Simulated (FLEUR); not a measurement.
# Collinear magnetic orders of TbHg with FLEUR, part 2 of 3

A self-consistent run ends on one state, which hangs on the start. Several orders of TbHg are started in FLEUR and their energies compared.

FLEUR MaX-R8.1; PBE with U = 6.7 eV, J = 0.7 eV on Tb f; all-electron FLAPW, Dirac cores, scalar-relativistic bands.

So far, largest spin moment in the muffin-tin sphere (μB): step 2 (order 1, typed as ferro +) 6.33.

## Step 3: Start 2: antiferro q=(0,0,1/2) +-

An opposed order shows whether neighbours prefer unlike signs.

This order needs a doubled cell of 4 atoms. The mesh is halved along the doubled vector, so that both cells sample the same points. The k list default-1 (kpts.xml, not shown) is a Γ-centred 6×6×3 mesh.

Input file inp.xml:

```
<?xml version="1.0" encoding="UTF-8" standalone="no"?>
<fleurInput fleurInputVersion="0.39">
   <comment>
      TbHg
   </comment>
   <calculationSetup>
      <cutoffs Kmax="3.6" Gmax="10.8" GmaxXC="10.8" numbands="0"/>
      <scfLoop itmax="130" minDistance="0.0001" maxIterBroyd="15" imix="Anderson" alpha="0.05" precondParam="0.0" spinf="2.0" sdNocoIR="T"/>
      <coreElectrons ctail="T" frcor="F" kcrel="0" coretail_lmax="0"/>
      <xcFunctional name="pbe" relativisticCorrections="F"/>
      <magnetism jspins="2"/>
      <soc l_soc="F" theta="0.0" phi="0.0" spav="F"/>
      <expertModes spex="0" secvar="F"/>
      <geometryOptimization l_f="F" forcealpha="1.0" forcemix="BFGS" epsdisp="0.00001" epsforce="0.00001"/>
      <ldaU l_linMix="F" mixParam="0.05" spinf="1.0"/>
   </calculationSetup>
   <cell>
      <bzIntegration valenceElectrons="74.0" mode="hist" fermiSmearingEnergy="0.00183747">
         <kPointListSelection listName="default-1"/>
         <xi:include xmlns:xi="http://www.w3.org/2001/XInclude" href="kpts.xml"> </xi:include>
      </bzIntegration>
      <xi:include xmlns:xi="http://www.w3.org/2001/XInclude" href="sym.xml"> </xi:include>
      <bulkLattice scale="1.0">
         <bravaisMatrix>
            <row-1>    6.9504126862787992     0.0000000000000000     0.0000000000000000</row-1>
            <row-2>    0.0000000000000000     6.9504126862787992     0.0000000000000000</row-2>
            <row-3>    0.0000000000000000     0.0000000000000000    13.9008253725575983</row-3>
         </bravaisMatrix>
      </bulkLattice>
   </cell>
   <atomSpecies>
      <species name="Terbium (T6.001" element="Tb" atomicNumber="65">
         <mtSphere radius="2.8" gridPoints="925" logIncrement="0.014"/>
         <atomicCutoffs lmax="10" lnonsphr="8"/>
         <electronConfig flipSpins="F">
            <coreConfig>(1s1/2) (2s1/2) (2p1/2) (2p3/2) (3s1/2) (3p1/2) (3p3/2) (4s1/2) (3d3/2) (3d5/2) (4p1/2) (4p3/2) (4d3/2) (4d5/2)</coreConfig>
            <valenceConfig>(5s1/2) (5p1/2) (5p3/2) (6s1/2) (4f5/2) (4f7/2)</valenceConfig>
            <stateOccupation state="(4f5/2)" spinUp="3.0" spinDown="0.8571428571429"/>
            <stateOccupation state="(4f7/2)" spinUp="4.0" spinDown="1.1428571428571"/>
         </electronConfig>
         <energyParameters s="6" p="6" d="5" f="4"/>
         <ldaU l="3" U="6.7" J="0.7" l_amf="F"/>
         <lo type="SCLO" l="0" n="5" eDeriv="0"/>
         <lo type="SCLO" l="1" n="5" eDeriv="0"/>
      </species>
      <species name="Terbium (T-6.001" element="Tb" atomicNumber="65">
         <mtSphere radius="2.8" gridPoints="925" logIncrement="0.014"/>
         <atomicCutoffs lmax="10" lnonsphr="8"/>
         <electronConfig flipSpins="F">
            <coreConfig>(1s1/2) (2s1/2) (2p1/2) (2p3/2) (3s1/2) (3p1/2) (3p3/2) (4s1/2) (3d3/2) (3d5/2) (4p1/2) (4p3/2) (4d3/2) (4d5/2)</coreConfig>
            <valenceConfig>(5s1/2) (5p1/2) (5p3/2) (6s1/2) (4f5/2) (4f7/2)</valenceConfig>
            <stateOccupation state="(4f5/2)" spinUp="0.8571428571429" spinDown="3.0"/>
            <stateOccupation state="(4f7/2)" spinUp="1.1428571428571" spinDown="4.0"/>
         </electronConfig>
         <energyParameters s="6" p="6" d="5" f="4"/>
         <ldaU l="3" U="6.7" J="0.7" l_amf="F"/>
         <lo type="SCLO" l="0" n="5" eDeriv="0"/>
         <lo type="SCLO" l="1" n="5" eDeriv="0"/>
      </species>
      <species name="Mercury (Hg)" element="Hg" atomicNumber="80">
         <mtSphere radius="2.8" gridPoints="925" logIncrement="0.015"/>
         <atomicCutoffs lmax="10" lnonsphr="8"/>
         <electronConfig flipSpins="F">
            <coreConfig>(1s1/2) (2s1/2) (2p1/2) (2p3/2) (3s1/2) (3p1/2) (3p3/2) (4s1/2) (3d3/2) (3d5/2) (4p1/2) (4p3/2) (5s1/2) (4d3/2) (4d5/2) (4f5/2) (4f7/2)</coreConfig>
            <valenceConfig>(5p1/2) (5p3/2) (6s1/2) (5d3/2) (5d5/2)</valenceConfig>
         </electronConfig>
         <energyParameters s="6" p="6" d="5" f="5"/>
         <lo type="SCLO" l="1" n="5" eDeriv="0"/>
      </species>
   </atomSpecies>
   <atomGroups>
      <atomGroup species="Terbium (T6.001">
         <relPos label="                   1">1.000/2.000 1.000/2.000 .0000000000</relPos>
         <force calculate="T" relaxXYZ="TTT"/>
      </atomGroup>
      <atomGroup species="Terbium (T-6.001">
         <relPos label="                   2">1.000/2.000 1.000/2.000 1.000/2.000</relPos>
         <force calculate="T" relaxXYZ="TTT"/>
      </atomGroup>
      <atomGroup species="Mercury (Hg)">
         <relPos label="                   3">.0000000000 .0000000000 -1.000/4.000</relPos>
         <relPos label="                   4">.0000000000 .0000000000 1.000/4.000</relPos>
         <force calculate="T" relaxXYZ="TTT"/>
      </atomGroup>
   </atomGroups>
   <output dos="F" band="F" slice="F">
      <bandDOS minEnergy="-.5*Htr" maxEnergy="0.5*Htr" sigma="0.015" storeEVData="T"/>
      <plotting iplot="0" polar="F">
         <plot TwoD="T" vec1="  1.0  0.0  0.0" vec2="  0.0  1.0  0.0" vec3="  0.0  0.0  1.0" zero="  0.0  0.0  0.0" file="plot"/>
      </plotting>
      <moessbauerParams electricFieldGradient="F" isomerShift="F" coreHyperfine="F" valenceHyperfine="F"/>
   </output>
</fleurInput>
```

Input file crystal.txt:

```
TbHg
&input film=F cartesian=F /
3.67800000000  0.00000000000  0.00000000000
0.00000000000  3.67800000000  0.00000000000
0.00000000000  0.00000000000  7.35600000000
1.8897261246
1.0 1.0 1.0

4
65 0.50000000000  0.50000000000  0.25000000000 : 6.001
65 0.50000000000  0.50000000000  0.75000000000 : -6.001
80 0.00000000000  0.00000000000  0.00000000000
80 0.00000000000  0.00000000000  0.50000000000

&kpt div1=6 div2=6 div3=3 gamma=T /
```

Launch:

```sh
$ OMP_NUM_THREADS=1 inpgen -f crystal.txt > inpgen.log  # inp.xml is then edited as shown
$ OMP_NUM_THREADS=1 mpirun -n 4 fleur_MPI > fleur.log
```

What it wrote:

```text
[banner, memory and clock lines left out]
Welcome to FLEUR        (www.flapw.de)
      MaX-Release 8.1          (www.max-centre.eu)

 ========== k-point set info ==========
 Selected k-point list: default-1
 k-point list type: mesh
 6 x 6 x 3
 Number of k points: 20

 ------------Calculation Setup---------------------------
 Number of PE/node        :            4
 Number of OMP-threads    :            1
 k-points in parallel     :            4
 pe's per k-point         :            1
 No of k-point loops      :            5
 Eigenvalue solver        :       lapack
 Number of basis functions:          572
 Approximate size of matrices (H+S) per k-point:         0.005 GB
 Iteration:     1   Distance:      37.11922386 me/bohr^3
 Iteration:     2   Distance:      33.07786114 me/bohr^3
 Iteration:     3   Distance:      32.48724264 me/bohr^3
 Iteration:     4   Distance:      25.35425576 me/bohr^3
 Iteration:     5   Distance:      25.86974240 me/bohr^3
 Iteration:     6   Distance:      27.24707718 me/bohr^3
 Iteration:     7   Distance:       4.53260595 me/bohr^3
 Iteration:     8   Distance:       3.36508640 me/bohr^3
 Iteration:     9   Distance:       1.31677436 me/bohr^3
 Iteration:    10   Distance:       1.09212618 me/bohr^3
 Iteration:    11   Distance:       0.20262687 me/bohr^3
 Iteration:    12   Distance:       0.11006511 me/bohr^3
 Iteration:    13   Distance:       0.10969190 me/bohr^3
 Iteration:    14   Distance:       0.07107982 me/bohr^3
 Iteration:    15   Distance:       0.06576303 me/bohr^3
 Iteration:    16   Distance:       0.06248029 me/bohr^3
 Iteration:    17   Distance:       0.02427035 me/bohr^3
 Iteration:    18   Distance:       0.00972739 me/bohr^3
 Iteration:    19   Distance:       0.00580095 me/bohr^3
 Iteration:    20   Distance:       0.00443585 me/bohr^3
 Iteration:    21   Distance:       0.00218936 me/bohr^3
 Iteration:    22   Distance:       0.00030748 me/bohr^3
 Iteration:    23   Distance:       0.00026813 me/bohr^3
 Iteration:    24   Distance:       0.00004908 me/bohr^3

 ********************************************************************
 Run finished successfully
 Stop message:
   all done
 ********************************************************************

--- out.xml (last complete iteration) ---
<iteration numberForCurrentRun="   24" overallNumber="   24">
         [... left out ...]
         <bandgap value="0.0000000196" units="eV"/>
         <sumValenceSingleParticleEnergies value="-25.3537108378" units="Htr"/>
         <FermiEnergy value="0.4198195137" units="Htr"/>
         <valenceDensity>
            <mtCharges spin="1">
               <mtCharge atomType="1" total="11.6511433" s="1.1074268" p="3.0099869" d="0.5536265" f="6.9775105"/>
               <mtCharge atomType="2" total="5.3751230" s="1.0895370" p="2.9805457" d="0.2908165" f="1.0116106"/>
               <mtCharge atomType="3" total="8.5772638" s="0.5190738" p="3.3192906" d="4.7309551" f="0.0059700"/>
            </mtCharges>
            <mtCharges spin="2">
               <mtCharge atomType="1" total="5.3751232" s="1.0895370" p="2.9805457" d="0.2908166" f="1.0116106"/>
               <mtCharge atomType="2" total="11.6511428" s="1.1074268" p="3.0099869" d="0.5536261" f="6.9775105"/>
               <mtCharge atomType="3" total="8.5772638" s="0.5190738" p="3.3192906" d="4.7309551" f="0.0059700"/>
            </mtCharges>
            <spinDependentCharge spin="1" total="37.0000002" interstitial="2.8192063" mtSpheres="34.1807939"/>
            <spinDependentCharge spin="2" total="36.9999998" interstitial="2.8192062" mtSpheres="34.1807937"/>
            <totalCharge value="74.0000000000"/>
         </valenceDensity>
         [... left out ...]
         <magneticMomentsInMTSpheres units="muBohr">
            <globalMagMoment atomType="1" vec="0.00000   0.00000   6.27602"/>
            <localMagMoment atomType="1" vec="0.00000   0.00000   6.27602"/>
            <globalMagMoment atomType="2" vec="0.00000   0.00000  -6.27602"/>
            <localMagMoment atomType="2" vec="0.00000   0.00000  -6.27602"/>
            <globalMagMoment atomType="3" vec="0.00000   0.00000   0.00000"/>
            <localMagMoment atomType="3" vec="0.00000   0.00000   0.00000"/>
         </magneticMomentsInMTSpheres>
         [... left out ...]
         <totalEnergy value="   -62761.7928164677" units="Htr">
            <sumOfEigenvalues value="   -38616.9697964938">
               <coreElectrons value="-38591.6160856560"/>
               <valenceElectrons value="-25.3537108378"/>
            </sumOfEigenvalues>
            <densityCoulombPotentialIntegral value="-107977.5918498686"/>
            <densityEffectivePotentialIntegral value="-109628.7975719309"/>
            <chargeDenXCDenIntegral value="-1262.2491389067"/>
            <FockExchangeEnergyValence value="0.0000000000"/>
            <FockExchangeEnergyCore value="0.0000000000"/>
         [... left out ...]
            <dftUCorrection value="-1.7503047028"/>
            <tkbTimesEntropy value="0.0009010025"/>
            <freeEnergy value="-62761.7937174702"/>
            <extrapolationTo0K value="-62761.7932669690"/>
         </totalEnergy>
         [... left out ...]
         <ldaUDensityMatrixConvergence>
            <distance spin="1" distance="0.000001"/>
            <distance spin="2" distance="0.000001"/>
         </ldaUDensityMatrixConvergence>
         <densityConvergence units="me/bohr^3">
            <chargeDensity spin="1" distance="0.0000346740"/>
            <chargeDensity spin="2" distance="0.0000333791"/>
            <overallChargeDensity distance="0.0000490804"/>
            <spinDensity distance="0.0000471595"/>
         </densityConvergence>
      </iteration>
```

Elapsed: 44 s, on 4 MPI ranks of Arm Neoverse V2, shared host; peak memory 0.35 GiB.

Spin moment in the muffin-tin sphere by atom:

```
atom  spin moment in the muffin-tin sphere (μB)
 Tb1                                       6.28
 Tb2                                      -6.28
 Hg3                                       0.00
 Hg4                                       0.00
```

Numbers from this step:

* free energy: -1707835.4103 eV
* program's band gap on this mesh (in a metal only a level spacing): 1.96e-8 eV
* magnetization: 0 μB
* final state: antiferromagnetic

It lies 29.9 meV a seeded atom over the first start, and its largest moment is 6.28 μB against 6.33 μB.

## Step 4: Order 3, typed as antiferro q=(0,1/2,1/2) +-

An opposed order shows whether neighbours prefer unlike signs.

The cell is doubled to 4 atoms to hold this order. The mesh is halved along the doubled vector, so that both cells sample the same points. The k list default-1 (kpts.xml, not shown) is a Γ-centred 6×3×6 mesh.

Edit inp.xml of step 3 so:

```diff
@@ -25,4 +25,4 @@
             <row-1>    6.9504126862787992     0.0000000000000000     0.0000000000000000</row-1>
-            <row-2>    0.0000000000000000     6.9504126862787992     0.0000000000000000</row-2>
-            <row-3>    0.0000000000000000     0.0000000000000000    13.9008253725575983</row-3>
+            <row-2>    0.0000000000000000    13.9008253725575983     0.0000000000000000</row-2>
+            <row-3>    0.0000000000000000     6.9504126862787992     6.9504126862787992</row-3>
          </bravaisMatrix>
@@ -72,3 +72,3 @@
       <atomGroup species="Terbium (T6.001">
-         <relPos label="                   1">1.000/2.000 1.000/2.000 .0000000000</relPos>
+         <relPos label="                   1">1.000/2.000 .0000000000 1.000/2.000</relPos>
          <force calculate="T" relaxXYZ="TTT"/>
@@ -80,4 +80,4 @@
       <atomGroup species="Mercury (Hg)">
-         <relPos label="                   3">.0000000000 .0000000000 -1.000/4.000</relPos>
-         <relPos label="                   4">.0000000000 .0000000000 1.000/4.000</relPos>
+         <relPos label="                   3">.0000000000 .0000000000 .0000000000</relPos>
+         <relPos label="                   4">.0000000000 1.000/2.000 .0000000000</relPos>
          <force calculate="T" relaxXYZ="TTT"/>
```

Input file crystal.txt:

```
TbHg
&input film=F cartesian=F /
3.67800000000  0.00000000000  0.00000000000
0.00000000000  7.35600000000  0.00000000000
0.00000000000  3.67800000000  3.67800000000
1.8897261246
1.0 1.0 1.0

4
65 0.50000000000  0.00000000000  0.50000000000 : 6.001
65 0.50000000000  0.50000000000  0.50000000000 : -6.001
80 0.00000000000  0.00000000000  0.00000000000
80 0.00000000000  0.50000000000  0.00000000000

&kpt div1=6 div2=3 div3=6 gamma=T /
```

What it wrote:

```text
[banner, memory and clock lines left out]
Welcome to FLEUR        (www.flapw.de)
      MaX-Release 8.1          (www.max-centre.eu)

 ========== k-point set info ==========
 Selected k-point list: default-1
 k-point list type: mesh
 6 x 3 x 6
 Number of k points: 32

 [... set-up left out ...]
 Iteration:     1   Distance:      36.82831041 me/bohr^3
 Iteration:     2   Distance:      32.98629029 me/bohr^3
 Iteration:     3   Distance:      32.40191754 me/bohr^3
 Iteration:     4   Distance:      25.33128448 me/bohr^3
 Iteration:     5   Distance:      26.07887708 me/bohr^3
[...]
[... left out ...]
            <freeEnergy value="-62761.7911679037"/>
            <extrapolationTo0K value="-62761.7904066680"/>
         </totalEnergy>
         [... left out ...]
         <ldaUDensityMatrixConvergence>
            <distance spin="1" distance="0.000000"/>
            <distance spin="2" distance="0.000000"/>
         </ldaUDensityMatrixConvergence>
         <densityConvergence units="me/bohr^3">
            <chargeDensity spin="1" distance="0.0000339814"/>
            <chargeDensity spin="2" distance="0.0000308466"/>
            <overallChargeDensity distance="0.0000281244"/>
            <spinDensity distance="0.0000584938"/>
         </densityConvergence>
      </iteration>
```

Elapsed: 72 s, on 4 MPI ranks; peak memory 0.37 GiB; 4.8 min of CPU time.

Spin moment in the muffin-tin sphere by atom:

```csv
atom,spin moment in the muffin-tin sphere (μB)
Tb1,6.23
Tb2,-6.23
Hg3,0.00
Hg4,0.00
```

This step gave:

- free energy: -1707835.3410 eV
- program's band gap on this mesh (in a metal only a level spacing): 0.01564 eV
- magnetization: 0 μB
- final state: antiferromagnetic

It lies 64.6 meV a seeded atom over the first start, and its largest moment is 6.23 μB against 6.33 μB.

## Step 5: An attempt with other settings

A slip in the input shows what the program catches and what it lets pass.

Input file inp.xml:

```
<?xml version="1.0" encoding="UTF-8" standalone="no"?>
<fleurInput fleurInputVersion="0.39">
   <comment>
      TbHg
   </comment>
   <calculationSetup>
      <cutoffs Kmax="3.6" Gmax="10.8" GmaxXC="10.8" numbands="0"/>
      <scfLoop itmax="75" minDistance="0.0001" maxIterBroyd="15" imix="Anderson" alpha="0.05" precondParam="0.0" spinf="2.0" sdNocoIR="T"/>
      <coreElectrons ctail="T" frcor="F" kcrel="0" coretail_lmax="0"/>
      <xcFunctional name="pbe" relativisticCorrections="F"/>
      <magnetism jspins="2" l_ss="T"/>
      <soc l_soc="F" theta="0.0" phi="0.0" spav="F"/>
      <expertModes spex="0" secvar="F"/>
      <geometryOptimization l_f="F" forcealpha="1.0" forcemix="BFGS" epsdisp="0.00001" epsforce="0.00001"/>
      <ldaU l_linMix="F" mixParam="0.05" spinf="1.0"/>
   </calculationSetup>
   <cell>
      <bzIntegration valenceElectrons="37.0" mode="hist" fermiSmearingEnergy="0.00183747">
         <kPointListSelection listName="default-1"/>
         <xi:include xmlns:xi="http://www.w3.org/2001/XInclude" href="kpts.xml"> </xi:include>
      </bzIntegration>
      <xi:include xmlns:xi="http://www.w3.org/2001/XInclude" href="sym.xml"> </xi:include>
      <bulkLattice scale="1.0">
         <bravaisMatrix>
            <row-1>    6.9504126862787992     0.0000000000000000     0.0000000000000000</row-1>
            <row-2>    0.0000000000000000     6.9504126862787992     0.0000000000000000</row-2>
            <row-3>    0.0000000000000000     0.0000000000000000     6.9504126862787992</row-3>
         </bravaisMatrix>
      </bulkLattice>
   </cell>
   <atomSpecies>
      <species name="Terbium (T6.001" element="Tb" atomicNumber="65">
         <mtSphere radius="2.8" gridPoints="925" logIncrement="0.014"/>
         <atomicCutoffs lmax="10" lnonsphr="8"/>
         <electronConfig flipSpins="F">
            <coreConfig>(1s1/2) (2s1/2) (2p1/2) (2p3/2) (3s1/2) (3p1/2) (3p3/2) (4s1/2) (3d3/2) (3d5/2) (4p1/2) (4p3/2) (4d3/2) (4d5/2)</coreConfig>
            <valenceConfig>(5s1/2) (5p1/2) (5p3/2) (6s1/2) (4f5/2) (4f7/2)</valenceConfig>
            <stateOccupation state="(4f5/2)" spinUp="3.0" spinDown="0.8571428571429"/>
            <stateOccupation state="(4f7/2)" spinUp="4.0" spinDown="1.1428571428571"/>
         </electronConfig>
         <energyParameters s="6" p="6" d="5" f="4"/>
         <ldaU l="3" U="6.7" J="0.7" l_amf="F"/>
         <lo type="SCLO" l="0" n="5" eDeriv="0"/>
         <lo type="SCLO" l="1" n="5" eDeriv="0"/>
      </species>
      <species name="Mercury (Hg)" element="Hg" atomicNumber="80">
         <mtSphere radius="2.8" gridPoints="925" logIncrement="0.015"/>
         <atomicCutoffs lmax="10" lnonsphr="8"/>
         <electronConfig flipSpins="F">
            <coreConfig>(1s1/2) (2s1/2) (2p1/2) (2p3/2) (3s1/2) (3p1/2) (3p3/2) (4s1/2) (3d3/2) (3d5/2) (4p1/2) (4p3/2) (5s1/2) (4d3/2) (4d5/2) (4f5/2) (4f7/2)</coreConfig>
            <valenceConfig>(5p1/2) (5p3/2) (6s1/2) (5d3/2) (5d5/2)</valenceConfig>
         </electronConfig>
         <energyParameters s="6" p="6" d="5" f="5"/>
         <lo type="SCLO" l="1" n="5" eDeriv="0"/>
      </species>
   </atomSpecies>
   <atomGroups>
      <atomGroup species="Terbium (T6.001">
         <relPos label="                   1">1.000/2.000 1.000/2.000 1.000/2.000</relPos>
         <force calculate="T" relaxXYZ="TTT"/>
      </atomGroup>
      <atomGroup species="Mercury (Hg)">
         <relPos label="                   2">.0000000000 .0000000000 .0000000000</relPos>
         <force calculate="T" relaxXYZ="TTT"/>
      </atomGroup>
   </atomGroups>
   <output dos="F" band="F" slice="F">
      <bandDOS minEnergy="-.5*Htr" maxEnergy="0.5*Htr" sigma="0.015" storeEVData="T"/>
      <plotting iplot="0" polar="F">
         <plot TwoD="T" vec1="  1.0  0.0  0.0" vec2="  0.0  1.0  0.0" vec3="  0.0  0.0  1.0" zero="  0.0  0.0  0.0" file="plot"/>
      </plotting>
      <moessbauerParams electricFieldGradient="F" isomerShift="F" coreHyperfine="F" valenceHyperfine="F"/>
   </output>
</fleurInput>
```

Input file crystal.txt:

```
TbHg
&input film=F cartesian=F /
3.67800000000  0.00000000000  0.00000000000
0.00000000000  3.67800000000  0.00000000000
0.00000000000  0.00000000000  3.67800000000
1.8897261246
1.0 1.0 1.0

2
65 0.50000000000  0.50000000000  0.50000000000 : 6.001
80 0.00000000000  0.00000000000  0.00000000000

&kpt div1=6 div2=6 div3=6 gamma=T /
```

What it wrote:

```text
Welcome to FLEUR        (www.flapw.de)
      MaX-Release 8.1          (www.max-centre.eu)
**************FLEUR-Error*****************
Error message: l_noco=F and l_ss=T is meaningless.
Error from PE:0/4
Other PEs with error messages:
     1-l_noco=F and l_ss=T is meaningless.
     2-l_noco=F and l_ss=T is meaningless.
     3-l_noco=F and l_ss=T is meaningless.
*****************************************

Memory (rank 0): 0.028 GB (peak 0.026 GB)
```

It took 2.5 s on 4 MPI ranks; peak memory 0.11 GiB.

The program refused the input before any cycle.

The program's message: “l_noco=F and l_ss=T is meaningless.”

The fault in the input: a spiral without non-collinear spins.

A spiral needs l_noco beside l_ss.

[end of part 2 of 3]

[Logs and program files are shortened in this print: banners, set-up blocks, solver, clock and traceback lines can be left out without a mark of their own.]

[Logs are printed without paths, hosts, clocks, repeated set-up lines and the standing remarks that a program may print on its own settings, such as how far it seeks lower states.]

[Hosts, paths, dates, database ids (printed as entryN), source tags and the programs' standing remarks are cut or masked in the printed files.]

[Where a cell is said to come from a database of computed structures, the database is the Materials Project.]
